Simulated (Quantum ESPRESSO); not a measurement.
## BeS: deformation potentials from strained cells

What does a small strain do to the gap and valleys of BeS?

Main program and level: Quantum ESPRESSO 7.5; DFT PBEsol, scalar-relativistic, plane waves, PseudoDojo norm-conserving pseudopotentials.

The database entry behind the starting cell differs from later determinations by our own check (0.1 to 0.3 % short, probably kX units), so it need not match the best structure at ambient conditions.

### Step 1. Starting point

It takes space group F-43m (No. 216, cubic). Conventional cell: a = 4.850 Å, b = 4.850 Å, c = 4.850 Å, α = 90.00°, β = 90.00°, γ = 90.00°. Nearest to Be lie 4 S at 2.10 Å. S has 4 Be at 2.10 Å nearest. Farther neighbours and most contacts between anions are not listed.

### Step 2. Ground state

The self-consistent density of the unstrained cell, on which its band runs build.

scf.in reads:

```
 &control
    calculation='scf',
    prefix='x',
    outdir='./tmp',
    pseudo_dir='./pseudo',
    tprnfor=.true.,
    tstress=.true.,
 /
 &system
    ibrav=0,
    nat=2,
    ntyp=2,
    ecutwfc=88.0,
    occupations='fixed',
    nbnd=7,
 /
 &electrons
    conv_thr=1.0d-12,
    mixing_beta=0.7,
    electron_maxstep=100,
 /
ATOMIC_SPECIES
 Be      9.0122  Be.upf
 S      32.0600  S.upf
CELL_PARAMETERS angstrom
     0.000000000    2.425000000    2.425000000
     2.425000000    0.000000000    2.425000000
     2.425000000    2.425000000    0.000000000
ATOMIC_POSITIONS crystal
 Be     0.000000000   0.000000000   0.000000000
 S      0.750000000   0.750000000   0.750000000
K_POINTS automatic
 8 8 8 0 0 0
```

Run with:

```
$ OMP_NUM_THREADS=1 mpirun -n 4 pw.x -nk 4 -in scf.in > scf.out
```

What it wrote:

```text
Program PWSCF v.7.5

     This program is part of the open-source Quantum ESPRESSO suite
     for quantum simulation of materials; please cite
         "P. Giannozzi et al., J. Phys.:Condens. Matter 21 395502 (2009);
         "P. Giannozzi et al., J. Phys.:Condens. Matter 29 465901 (2017);
         "P. Giannozzi et al., J. Chem. Phys. 152 154105 (2020);
     in publications or presentations arising from this work. More details at

     Message from routine setup:
[...]
Total force =     0.000000     Total SCF correction =     0.000000

     Computing stress (Cartesian axis) and pressure

          total   stress  (Ry/bohr**3)                   (kbar)     P=       -6.21
  -0.00004221  -0.00000000  -0.00000000           -6.21       -0.00       -0.00
  -0.00000000  -0.00004221  -0.00000000           -0.00       -6.21       -0.00
  -0.00000000  -0.00000000  -0.00004221           -0.00       -0.00       -6.21

     Writing all to output data dir ./tmp/x.save/ :
     XML data file, charge density, pseudopotentials, collected wavefunctions

   JOB DONE.
[key lines of the parts left out:]
!    total energy              =     -49.96154785 Ry
convergence has been achieved in  10 iterations
```

Wall time 3.9 s (4 MPI ranks of Intel Xeon Platinum 8488C (Sapphire Rapids), shared host); peak memory 0.08 GiB.

This step gave:

- free energy: -679.7615 eV
- energy per atom: -339.8807 eV
- volume per atom: 14.26 Å³
- pressure: -0.621 GPa
- gap on the ground-state mesh: 2.930 eV

At this level the gap is 2.93 eV on the k-mesh of the self-consistent run, which can miss the band edges.

### Step 3. Curvature at the band edges

Central differences along 13 directions give the curvature at each extremum. Two step lengths are used, which the caption names.

bands.in reads:

```
 &control
  verbosity = 'high'
    calculation='bands',
    prefix='x',
    outdir='./tmp',
    pseudo_dir='./pseudo',
 /
 &system
  nbnd = 13
    ibrav=0,
    nat=2,
    ntyp=2,
    ecutwfc=88.0,
    occupations='fixed',
 /
 &electrons
  diago_full_acc = .true.
  diago_thr_init = 1.0d-9
    conv_thr=1.0d-12,
    mixing_beta=0.7,
    electron_maxstep=100,
 /
ATOMIC_SPECIES
 Be      9.0122  Be.upf
 S      32.0600  S.upf
CELL_PARAMETERS angstrom
     0.000000000    2.425000000    2.425000000
     2.425000000    0.000000000    2.425000000
     2.425000000    2.425000000    0.000000000
ATOMIC_POSITIONS crystal
 Be     0.000000000   0.000000000   0.000000000
 S      0.750000000   0.750000000   0.750000000
K_POINTS crystal
 106
   0.000000000 -0.500000000 -0.500000000 1
   0.000000000 -0.484561971 -0.484561971 1
   0.015438029 -0.500000000 -0.484561971 1
   0.015438029 -0.484561971 -0.500000000 1
   0.010916335 -0.489083665 -0.478167329 1
  -0.010916335 -0.489083665 -0.500000000 1
   0.010916335 -0.478167329 -0.489083665 1
  -0.010916335 -0.500000000 -0.489083665 1
      [... 98 more points cut here ...]
```

Run with:

```
$ OMP_NUM_THREADS=1 mpirun -n 4 pw.x -nk 4 -in bands.in > bands.out
```

What it wrote:

```text
[banner, memory and clock lines left out]
Program PWSCF v.7.5

     Atomic positions and unit cell read from directory:
     ./tmp/x.save/

     Message from routine setup:
     using ibrav=0 with symmetry is DISCOURAGED, use correct ibrav instead

     G-vector sticks info

     bravais-lattice index     =            0
     lattice parameter (alat)  =       6.4808  a.u.
     unit-cell volume          =     192.4695 (a.u.)^3
     number of atoms/cell      =            2
     number of atomic types    =            2
     number of electrons       =        10.00
[...]
k =-0.7071 0.0218-0.0000 (  2698 PWs)   bands (ev):

   -92.5806  -6.0366   0.4393   2.8195   2.8200   8.4481  10.3103  18.1672
    18.1694  20.8428  21.3771  22.0573  22.1402

          k =-0.7071 0.0000 0.0218 (  2698 PWs)   bands (ev):

   -92.5806  -6.0366   0.4393   2.8195   2.8200   8.4481  10.3103  18.1672
    18.1694  20.8428  21.3771  22.0573  22.1402

     [... levels at further points cut ...]
          k = 0.0095-0.0095-0.0095 (  2718 PWs)   bands (ev):

   -92.5806  -8.2125   5.4787   5.4937   5.4937  11.0775  11.0961  11.0961
    11.2345  18.0828  18.0828  20.2185  21.8519

     XML data file, pseudopotentials, collected wavefunctions
```

It took 9.9 s on 4 MPI ranks; peak memory 0.08 GiB.

Numbers from this step:

```yaml
gap: 2.930 eV
least_direct_gap_at_the_extrema: 5.595 eV
```

Principal masses from central differences at 0.008 and 0.03 1/Å; none where several bands meet, where no mass tensor could be fitted or where the gap at the point is too small for a parabola; 0.04 and 0.08 1/Å away from Γ, extrapolated to zero step, since the plane-wave count jumps with k. Band extrema:

```csv
band,point,k1,k2,k3,valleys in the zone,degeneracy,E - E_VBM (eV),direct gap there (eV),m1 (m_e),m2 (m_e),m3 (m_e),DOS mass of one valley (m_e),conductivity mass (m_e),non-parabolicity (1/eV)
conduction,X,0,0.5,0.5,3,1,2.93,5.598,0.281,0.281,0.799,0.398,0.359,-
valence,Γ,0,0,0,1,3,0,5.595,-,-,-,-,-,-
```

The refined gap is 2.930 eV, within a few meV of the value on the ground-state mesh. The valence top is threefold here, which spin–orbit coupling would split.

### Step 4. Ground state of the strained cell: uniform, +1 %

Uniform scaling of the cell gives the volume potentials and the stiffness against it.

The cell differs from the one that the last finished run ended in (a 3.429 → 3.464 Å, b 3.429 → 3.464 Å, c 3.429 → 3.464 Å).

scf.in, as its differences from that of step 2:

```diff
@@ -17,3 +17,3 @@
  &electrons
-    conv_thr=1.0d-12,
+    conv_thr=1.0d-10,
     mixing_beta=0.7,
@@ -25,5 +25,5 @@
 CELL_PARAMETERS angstrom
-     0.000000000    2.425000000    2.425000000
-     2.425000000    0.000000000    2.425000000
-     2.425000000    2.425000000    0.000000000
+     0.000000000    2.449250000    2.449250000
+     2.449250000    0.000000000    2.449250000
+     2.449250000    2.449250000    0.000000000
 ATOMIC_POSITIONS crystal
@@ -32,2 +32,2 @@
 K_POINTS automatic
- 8 8 8 0 0 0
+ 6 6 6 0 0 0
```

Run with:

```
$ OMP_NUM_THREADS=1 mpirun -n 4 pw.x -nk 4 -in scf.in > scf.out
```

What it wrote:

```text
[banner, memory and clock lines left out]
Program PWSCF v.7.5

     Message from routine setup:
     using ibrav=0 with symmetry is DISCOURAGED, use correct ibrav instead

     G-vector sticks info

     bravais-lattice index     =            0
     lattice parameter (alat)  =       6.5456  a.u.
     unit-cell volume          =     198.3015 (a.u.)^3
     number of atoms/cell      =            2
     number of atomic types    =            2
     number of electrons       =        10.00
[...]
atom    2 type  2   force =     0.00000000   -0.00000000    0.00000000

     Total force =     0.000000     Total SCF correction =     0.000000

     Computing stress (Cartesian axis) and pressure

          total   stress  (Ry/bohr**3)                   (kbar)     P=      -32.61
  -0.00022170   0.00000000  -0.00000000          -32.61        0.00       -0.00
   0.00000000  -0.00022170   0.00000000            0.00      -32.61        0.00
  -0.00000000   0.00000000  -0.00022170           -0.00        0.00      -32.61

     XML data file, charge density, pseudopotentials, collected wavefunctions
[key lines of the parts left out:]
!    total energy              =     -49.96056376 Ry
convergence has been achieved in   9 iterations
```

Wall time 2.8 s (4 MPI ranks); peak memory 0.27 GiB.

A gap read on the k-mesh alone can miss the band edges.

### Step 5. Strained cell: uniform, +1 %

The levels at the band extrema in this cell.

bands.in reads:

```
 &control
  verbosity = 'high'
    calculation='bands',
    prefix='x',
    outdir='./tmp',
    pseudo_dir='./pseudo',
 /
 &system
  nbnd = 13
    ibrav=0,
    nat=2,
    ntyp=2,
    ecutwfc=88.0,
    occupations='fixed',
 /
 &electrons
  diago_full_acc = .true.
  diago_thr_init = 1.0d-9
    conv_thr=1.0d-10,
    mixing_beta=0.7,
    electron_maxstep=100,
 /
ATOMIC_SPECIES
 Be      9.0122  Be.upf
 S      32.0600  S.upf
CELL_PARAMETERS angstrom
     0.000000000    2.449250000    2.449250000
     2.449250000    0.000000000    2.449250000
     2.449250000    2.449250000    0.000000000
ATOMIC_POSITIONS crystal
 Be     0.000000000   0.000000000   0.000000000
 S      0.750000000   0.750000000   0.750000000
K_POINTS crystal
 4
   0.000000000  0.500000000  0.500000000 1
   0.500000000  0.000000000  0.500000000 1
   0.500000000  0.500000000  0.000000000 1
   0.000000000  0.000000000  0.000000000 1
```

Run with:

```
$ OMP_NUM_THREADS=1 mpirun -n 4 pw.x -nk 4 -in bands.in > bands.out
```

What it wrote:

```text
[banner, memory and clock lines left out]
Program PWSCF v.7.5

     Atomic positions and unit cell read from directory:
     ./tmp/x.save/

     Message from routine setup:
     using ibrav=0 with symmetry is DISCOURAGED, use correct ibrav instead

     G-vector sticks info

     bravais-lattice index     =            0
     lattice parameter (alat)  =       6.5456  a.u.
     unit-cell volume          =     198.3015 (a.u.)^3
     number of atoms/cell      =            2
     number of atomic types    =            2
     number of electrons       =        10.00
[...]
17.6130  20.1623  21.0259  21.5550  21.5550

          k = 0.0000 0.7071 0.0000 (  2778 PWs)   bands (ev):

   -93.0142  -6.2906   0.2434   2.5877   2.5877   8.1477   9.9735  17.6130
    17.6130  20.1623  21.0259  21.5550  21.5550

          k = 0.0000 0.0000 0.7071 (  2778 PWs)   bands (ev):

   -93.0142  -6.2906   0.2434   2.5877   2.5877   8.1477   9.9735  17.6130
    17.6130  20.1623  21.0259  21.5550  21.5550

          k = 0.0000 0.0000 0.0000 (  2733 PWs)   bands (ev):

   -93.0142  -8.3589   5.1543   5.1543   5.1543  10.6144  10.7597  10.7597
    10.7597  17.6976  17.6976  19.6430  21.3586

     XML data file, pseudopotentials, collected wavefunctions
```

Wall time 1.7 s (4 MPI ranks); peak memory 0.27 GiB.

From the highest filled level of the list; bands 1 to 5 are filled. Levels at the listed points:

```csv
k1,k2,k3,band 3 (eV),band 4 (eV),band 5 (eV),band 6 (eV),band 7 (eV),band 8 (eV)
0,0.5,0.5,-4.911,-2.567,-2.567,2.993,4.819,12.46
0.5,0,0.5,-4.911,-2.567,-2.567,2.993,4.819,12.46
0.5,0.5,0,-4.911,-2.567,-2.567,2.993,4.819,12.46
0,0,0,0,0,0,5.46,5.605,5.605
```

### Step 6. Ground state of the strained cell: uniform, -1 %

The same strain reversed: the difference of the two runs gives the linear term.

The cell differs from the one that the last finished run ended in (a 3.464 → 3.395 Å, b 3.464 → 3.395 Å, c 3.464 → 3.395 Å).

scf.in, as its differences from that of step 4:

```diff
@@ -25,5 +25,5 @@
 CELL_PARAMETERS angstrom
-     0.000000000    2.449250000    2.449250000
-     2.449250000    0.000000000    2.449250000
-     2.449250000    2.449250000    0.000000000
+     0.000000000    2.400750000    2.400750000
+     2.400750000    0.000000000    2.400750000
+     2.400750000    2.400750000    0.000000000
 ATOMIC_POSITIONS crystal
```

Run with:

```
$ OMP_NUM_THREADS=1 mpirun -n 4 pw.x -nk 4 -in scf.in > scf.out
```

What it wrote:

```text
[banner, memory and clock lines left out]
Program PWSCF v.7.5

     Message from routine setup:
     using ibrav=0 with symmetry is DISCOURAGED, use correct ibrav instead

     G-vector sticks info

     bravais-lattice index     =            0
     lattice parameter (alat)  =       6.4159  a.u.
     unit-cell volume          =     186.7529 (a.u.)^3
     number of atoms/cell      =            2
     number of atomic types    =            2
     number of electrons       =        10.00
[...]
atom    2 type  2   force =     0.00000000    0.00000000    0.00000000

     Total force =     0.000000     Total SCF correction =     0.000000

     Computing stress (Cartesian axis) and pressure

          total   stress  (Ry/bohr**3)                   (kbar)     P=       24.54
   0.00016684   0.00000000   0.00000000           24.54        0.00        0.00
   0.00000000   0.00016684  -0.00000000            0.00       24.54       -0.00
   0.00000000   0.00000000   0.00016684            0.00        0.00       24.54

     XML data file, charge density, pseudopotentials, collected wavefunctions
[key lines of the parts left out:]
!    total energy              =     -49.96097725 Ry
convergence has been achieved in   8 iterations
```

Wall time 2.6 s (4 MPI ranks); peak memory 0.27 GiB.

The run ends at a pressure of 2.45 GPa.

### Step 7. Strained cell: uniform, -1 %

bands.in, as its differences from that of step 5:

```diff
@@ -26,5 +26,5 @@
 CELL_PARAMETERS angstrom
-     0.000000000    2.449250000    2.449250000
-     2.449250000    0.000000000    2.449250000
-     2.449250000    2.449250000    0.000000000
+     0.000000000    2.400750000    2.400750000
+     2.400750000    0.000000000    2.400750000
+     2.400750000    2.400750000    0.000000000
 ATOMIC_POSITIONS crystal
```

Run with:

```
$ OMP_NUM_THREADS=1 mpirun -n 4 pw.x -nk 4 -in bands.in > bands.out
```

What it wrote:

```text
[banner, memory and clock lines left out]
Program PWSCF v.7.5

     Atomic positions and unit cell read from directory:
     ./tmp/x.save/

     Message from routine setup:
     using ibrav=0 with symmetry is DISCOURAGED, use correct ibrav instead

     G-vector sticks info

     bravais-lattice index     =            0
     lattice parameter (alat)  =       6.4159  a.u.
     unit-cell volume          =     186.7529 (a.u.)^3
     number of atoms/cell      =            2
     number of atomic types    =            2
     number of electrons       =        10.00
[...]
18.7863  21.6631  21.9660  22.6330  22.6330

          k = 0.0000 0.7071 0.0000 (  2586 PWs)   bands (ev):

   -92.1373  -5.7698   0.6382   3.0817   3.0817   8.7160  10.6229  18.7863
    18.7863  21.6631  21.9660  22.6330  22.6330

          k = 0.0000 0.0000 0.7071 (  2586 PWs)   bands (ev):

   -92.1373  -5.7698   0.6382   3.0817   3.0817   8.7160  10.6229  18.7863
    18.7863  21.6631  21.9660  22.6330  22.6330

          k = 0.0000 0.0000 0.0000 (  2637 PWs)   bands (ev):

   -92.1374  -8.0620   5.8565   5.8565   5.8565  11.4345  11.4345  11.4345
    11.8172  18.5085  18.5085  20.8160  22.3640

     XML data file, pseudopotentials, collected wavefunctions
```

It took 1.6 s on 4 MPI ranks; peak memory 0.27 GiB; 5.8 s of CPU time.

From the highest filled level of the list; bands 1 to 5 are filled. Levels at the listed points:

```csv
k1,k2,k3,band 3 (eV),band 4 (eV),band 5 (eV),band 6 (eV),band 7 (eV),band 8 (eV)
0,0.5,0.5,-5.218,-2.775,-2.775,2.86,4.766,12.93
0.5,0,0.5,-5.218,-2.775,-2.775,2.86,4.766,12.93
0.5,0.5,0,-5.218,-2.775,-2.775,2.86,4.766,12.93
0,0,0,0,0,0,5.578,5.578,5.578
```

### Step 8. Ground state of the strained cell: along z, +1 %

A stretch along z lowers the symmetry: it can split degenerate edges and shift valleys on the z axis against those on x and y.

The cell differs from the one that the last finished run ended in (a 3.395 → 3.447 Å, b 3.395 → 3.447 Å, c 3.395 → 3.429 Å, γ 60.0 → 59.7°).

scf.in, as its differences from that of step 6:

```diff
@@ -25,5 +25,5 @@
 CELL_PARAMETERS angstrom
-     0.000000000    2.400750000    2.400750000
-     2.400750000    0.000000000    2.400750000
-     2.400750000    2.400750000    0.000000000
+     0.000000000    2.425000000    2.449250000
+     2.425000000    0.000000000    2.449250000
+     2.425000000    2.425000000    0.000000000
 ATOMIC_POSITIONS crystal
```

Run with:

```
$ OMP_NUM_THREADS=1 mpirun -n 4 pw.x -nk 4 -in scf.in > scf.out
```

What it wrote:

```text
[banner, memory and clock lines left out]
Program PWSCF v.7.5

     Message from routine setup:
     using ibrav=0 with symmetry is DISCOURAGED, use correct ibrav instead

     G-vector sticks info

     bravais-lattice index     =            0
     lattice parameter (alat)  =       6.5132  a.u.
     unit-cell volume          =     194.3942 (a.u.)^3
     number of atoms/cell      =            2
     number of atomic types    =            2
     number of electrons       =        10.00
[...]
atom    2 type  2   force =    -0.00000000    0.00000000   -0.00000000

     Total force =     0.000000     Total SCF correction =     0.000000

     Computing stress (Cartesian axis) and pressure

          total   stress  (Ry/bohr**3)                   (kbar)     P=      -15.10
  -0.00008113  -0.00000000  -0.00000000          -11.93       -0.00       -0.00
  -0.00000000  -0.00008113   0.00000000           -0.00      -11.93        0.00
  -0.00000000   0.00000000  -0.00014578           -0.00        0.00      -21.45

     XML data file, charge density, pseudopotentials, collected wavefunctions
[key lines of the parts left out:]
!    total energy              =     -49.96115589 Ry
convergence has been achieved in   9 iterations
```

Wall time 3.7 s (4 MPI ranks); peak memory 0.27 GiB.

The run ends at a pressure of -1.51 GPa.

### Step 9. Strained cell: along z, +1 %

bands.in, as its differences from that of step 7:

```diff
@@ -26,5 +26,5 @@
 CELL_PARAMETERS angstrom
-     0.000000000    2.400750000    2.400750000
-     2.400750000    0.000000000    2.400750000
-     2.400750000    2.400750000    0.000000000
+     0.000000000    2.425000000    2.449250000
+     2.425000000    0.000000000    2.449250000
+     2.425000000    2.425000000    0.000000000
 ATOMIC_POSITIONS crystal
```

Run with:

```
$ OMP_NUM_THREADS=1 mpirun -n 4 pw.x -nk 4 -in bands.in > bands.out
```

What it wrote:

```text
[banner, memory and clock lines left out]
Program PWSCF v.7.5

     Atomic positions and unit cell read from directory:
     ./tmp/x.save/

     Message from routine setup:
     using ibrav=0 with symmetry is DISCOURAGED, use correct ibrav instead

     G-vector sticks info

     bravais-lattice index     =            0
     lattice parameter (alat)  =       6.5132  a.u.
     unit-cell volume          =     194.3942 (a.u.)^3
     number of atoms/cell      =            2
     number of atomic types    =            2
     number of electrons       =        10.00
[...]
18.0173  20.6896  21.3017  21.8695  21.9563

          k = 0.0000 0.7107 0.0000 (  2714 PWs)   bands (ev):

   -92.7266  -6.1052   0.3946   2.7148   2.7302   8.3082  10.1560  17.9683
    18.0173  20.6896  21.3017  21.8695  21.9563

          k = 0.0000 0.0000 0.7036 (  2730 PWs)   bands (ev):

   -92.7266  -6.1517   0.3264   2.8014   2.8014   8.3847  10.2480  17.9963
    17.9963  20.5654  21.3588  21.8980  21.8980

          k = 0.0000 0.0000 0.0000 (  2733 PWs)   bands (ev):

   -92.7266  -8.2618   5.3467   5.4004   5.4004  10.9770  10.9770  10.9899
    11.0054  17.8536  18.0688  20.0272  21.4820

     XML data file, pseudopotentials, collected wavefunctions
```

Wall time 1.7 s (4 MPI ranks); peak memory 0.27 GiB; 6 s of CPU time.

From the highest filled level of the list; bands 1 to 5 are filled. Levels at the listed points:

```csv
k1,k2,k3,band 3 (eV),band 4 (eV),band 5 (eV),band 6 (eV),band 7 (eV),band 8 (eV)
0,0.5,0.5,-5.006,-2.686,-2.67,2.908,4.756,12.57
0.5,0,0.5,-5.006,-2.686,-2.67,2.908,4.756,12.57
0.5,0.5,0,-5.074,-2.599,-2.599,2.984,4.848,12.6
0,0,0,-0.0538,0,0,5.577,5.577,5.59
```

(Continued in part 2 of 2.)

[Launcher and loader lines and one remark on files are left out of these logs.]

[Logs are printed without paths, hosts, clocks, repeated set-up lines and the standing remarks that a program may print on its own settings, such as how far it seeks lower states.]

[Hosts, paths, dates, database ids (printed as entryN), source tags and the programs' standing remarks are cut or masked in the printed files.]
